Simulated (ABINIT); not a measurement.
# Beyond one shot: CdTe (F-43m), part 2 of 2

Wanted: G0W0 and self-consistent gaps of CdTe (F-43m), with the cost of the cycles.

ABINIT 10.8.3; PBE and many-body steps on it, plane waves. Known limits of the many-body steps: not at the basis limit; exchange with frozen shells missing; no spin-orbit coupling; coarse k mesh.

So far. Step 11 (QSGW, cycle 3): Against the cycle before, the gap moves by +0.082 eV.

The database entry behind the starting cell differs from later determinations by our own check (an axis about 1.1 % short against later determinations), so it need not match the best structure at ambient conditions.

### Step 14. QSGW, cycle 4

This step: QSGW on PBE, plane waves, norm-conserving pseudopotentials.

The input, run.abi:

```
acell 3*1.0 Angstrom
rprim 
  -0.000000000000 3.205000000000 3.205000000000
  3.205000000000 -0.000000000000 3.205000000000
  3.205000000000 3.205000000000 -0.000000000000
ntypat 2
znucl 48 52
natom 2
typat 1 2
xred 
  0.000000000000 0.000000000000 0.000000000000
  0.250000000000 0.250000000000 0.250000000000
pp_dirpath "pseudos"
pseudos "Cd.upf, Te.upf"
ecut 47
ngkpt 4 4 4
nshiftk 1
shiftk 0 0 0
kptopt 1
chksymbreak 0
istwfk *1
occopt 1
irdwfk 1
optdriver 4
nband 94
gwcalctyp 28
ecutsigx 47
symsigma 0
nkptgw 8
kptgw 
  0.0000000000 0.0000000000 0.0000000000
  0.2500000000 0.0000000000 0.0000000000
  0.5000000000 0.0000000000 0.0000000000
  0.2500000000 0.2500000000 0.0000000000
  0.5000000000 0.2500000000 0.0000000000
  -0.2500000000 0.2500000000 0.0000000000
  0.5000000000 0.5000000000 0.0000000000
  -0.2500000000 0.5000000000 0.2500000000
bdgw 
  11 28
  11 28
  11 28
  11 28
  11 28
  11 28
  11 28
  11 28
ecuteps 4
irdscr 1
ppmodel 1
irdqps 1
indata_prefix "in"
outdata_prefix "out"
tmpdata_prefix "tmp"
```

Started as:

```
$ OMP_NUM_THREADS=1 mpirun -n 4 abinit run.abi > log
```

Elapsed: 5.4 min, on 4 MPI ranks of Arm Neoverse V1, shared host; peak memory 2.5 GiB; 22 min of CPU time.

Numbers from this step:

```
quasiparticle gap on the mesh                         : 2.376 eV
gap of the density functional on the mesh             : 0.8708 eV
k of the valence top                                  : 0, 0, 0
k of the conduction bottom                            : 0, 0, 0
least direct quasiparticle gap on the computed points : 2.376 eV
```

Against the cycle before, the gap moves by −0.021 eV.

### Step 15. Screening, 4×4×4 mesh, 94 bands, screening to 108.8 eV

This step: RPA screening on PBE, plane waves, norm-conserving pseudopotentials.

The input, run.abi:

```
acell 3*1.0 Angstrom
rprim 
  -0.000000000000 3.205000000000 3.205000000000
  3.205000000000 -0.000000000000 3.205000000000
  3.205000000000 3.205000000000 -0.000000000000
ntypat 2
znucl 48 52
natom 2
typat 1 2
xred 
  0.000000000000 0.000000000000 0.000000000000
  0.250000000000 0.250000000000 0.250000000000
pp_dirpath "pseudos"
pseudos "Cd.upf, Te.upf"
ecut 47
ngkpt 4 4 4
nshiftk 1
shiftk 0 0 0
kptopt 1
chksymbreak 0
istwfk *1
occopt 1
irdwfk 1
optdriver 3
nband 94
ecuteps 4
inclvkb 2
awtr 1
symchi 1
gwcalctyp 28
mbpt_sciss 1.569 eV
nqptdm 1
qptdm 
  0 0 0
indata_prefix "in"
outdata_prefix "out"
tmpdata_prefix "tmp"
```

Wall time 11 s (4 MPI ranks); peak memory 1.2 GiB.

Numbers from this step:

```
ε∞ with local fields, on this mesh, along the program's q direction : 12.21
the same without local fields                                       : 12.90
plasma frequency                                                    : 27.46 eV
plane waves in the screening matrix                                 : 169
```

This screening uses the functional's bands under a rigid shift, the mean opening of the cycle before.

### Step 16. Screening, 4×4×4 mesh, 94 bands, screening to 108.8 eV

This step: RPA screening on PBE from quasiparticle energies and orbitals, plane waves, norm-conserving pseudopotentials.

run.abi, as its differences from that of step 15:

```diff
@@ -29,7 +29,13 @@
 symchi 1
+irdqps 1
 gwcalctyp 28
-mbpt_sciss 1.569 eV
-nqptdm 1
+nqptdm 7
 qptdm 
-  0 0 0
+  0.2500000000 0.0000000000 0.0000000000
+  0.5000000000 0.0000000000 0.0000000000
+  0.2500000000 0.2500000000 0.0000000000
+  0.5000000000 0.2500000000 0.0000000000
+  -0.2500000000 0.2500000000 0.0000000000
+  0.5000000000 0.5000000000 0.0000000000
+  -0.2500000000 0.5000000000 0.2500000000
 indata_prefix "in"
```

The input, mrgscr.stdin:

```
2
merged
q0_SCR
out_SCR
1
```

Started as:

```
$ OMP_NUM_THREADS=1 mpirun -n 4 abinit run.abi > log; mrgscr < mrgscr.stdin
```

Run time: 46 s. Hardware: 4 MPI ranks; peak memory 1.3 GiB.

This step gave:

- plasma frequency: 27.46 eV
- plane waves in the screening matrix: 169

This screening reads the quasiparticle levels of the cycle before.

### Step 17. QSGW, cycle 5

This step: QSGW on PBE, plane waves, norm-conserving pseudopotentials.

run.abi, as its differences from that of step 16:

```diff
@@ -23,12 +23,10 @@
 irdwfk 1
-optdriver 3
+optdriver 4
 nband 94
-ecuteps 4
-inclvkb 2
-awtr 1
-symchi 1
-irdqps 1
 gwcalctyp 28
-nqptdm 7
-qptdm 
+ecutsigx 47
+symsigma 0
+nkptgw 8
+kptgw 
+  0.0000000000 0.0000000000 0.0000000000
   0.2500000000 0.0000000000 0.0000000000
@@ -40,2 +38,15 @@
   -0.2500000000 0.5000000000 0.2500000000
+bdgw 
+  11 28
+  11 28
+  11 28
+  11 28
+  11 28
+  11 28
+  11 28
+  11 28
+ecuteps 4
+irdscr 1
+ppmodel 1
+irdqps 1
 indata_prefix "in"
```

Started as:

```
$ OMP_NUM_THREADS=1 mpirun -n 4 abinit run.abi > log
```

It took 5.4 min on 4 MPI ranks; peak memory 2.5 GiB; 22 min of CPU time.

This step gave:

* quasiparticle gap on the mesh: 2.394 eV
* gap of the density functional on the mesh: 0.8708 eV
* k of the valence top: 0, 0, 0
* k of the conduction bottom: 0, 0, 0
* least direct quasiparticle gap on the computed points: 2.394 eV

Against the cycle before, the gap moves by +0.018 eV.

### Step 18. Side by side

Times are wall times on 4 MPI ranks of Arm Neoverse V1, shared host, good to a factor of about two. A run's time includes the screening step that it read.

```
          run   mesh  bands  screening cutoff (eV)  DFT gap (eV)  gap on the mesh (eV)  direct (eV)  ε∞ used     time
         G0W0  4×4×4     94                  108.8         0.871                 1.993        1.993    23.55     61 s
QSGW, cycle 1  4×4×4     94                  108.8         0.871                 2.223        2.223    23.55  6.3 min
QSGW, cycle 2  4×4×4     94                  108.8         0.871                 2.315        2.315    12.78  6.4 min
QSGW, cycle 3  4×4×4     94                  108.8         0.871                 2.397        2.397    12.39  6.3 min
QSGW, cycle 4  4×4×4     94                  108.8         0.871                 2.376        2.376    12.12  6.4 min
QSGW, cycle 5  4×4×4     94                  108.8         0.871                 2.394        2.394    12.21  6.4 min
```

### Step 19. Results

```json
{
  "G0W0": "1.993 eV",
  "QSGW, cycle 1": "2.223 eV",
  "QSGW, cycle 2": "2.315 eV",
  "QSGW, cycle 3": "2.397 eV",
  "QSGW, cycle 4": "2.376 eV",
  "QSGW, cycle 5": "2.394 eV",
  "known limits": "not at the basis limit; exchange with frozen shells missing; no spin-orbit coupling; coarse k mesh"
}
```

What this shows: Only the bands that the input lists are updated; the others, empty or deep, keep the functional's energies or take a rigid shift. QSGW ends at 2.39 eV, +0.40 eV from G0W0, after 5 cycles that took 31 min beside the first screening; the last moved the gap by 0.018 eV. Bands and cutoff are finite, so the gap is not at the basis limit. The miss can reach some tenths of an eV and take either sign; the mesh is an error of its own. The 4×4×4 mesh is coarse for this cell, which bears on the long-range parts of exchange and screening. The norm-conserving file of at least one element keeps a d shell over frozen s and p shells of the same row. Exchange with those shells is missing from the self-energy, an error of 0.3 to 0.9 eV in cases checked, whose sign depends on which edge lies on those atoms. In the updated screening the q = 0 part is built from Kohn-Sham bands under a rigid shift, the other q from the quasiparticle levels. The many-body steps are scalar-relativistic: spin-orbit coupling is not in them.

[Paths, hosts, dates, memory and timing lines, banners, echoed tables and standing remarks are left out of the program output.]

[Logs are printed without paths, hosts, clocks, repeated set-up lines and the standing remarks that a program may print on its own settings, such as how far it seeks lower states.]

[Runs of the session that timed out or met a known fault of the program may be left out.]

[Hosts, paths, dates, database ids (printed as entryN), source tags and the programs' standing remarks are cut or masked in the printed files.]

[G0W0 gaps are taken among the corrected bands and points alone; a level outside them can change the order at an edge.]

[Where the unnamed code stands beside ABINIT at settings called matched, ABINIT's density can come from a denser mesh and the files from another edition; pairs whose starting gaps differed by over 0.03 eV were left out, so agreement reads better than it is.]
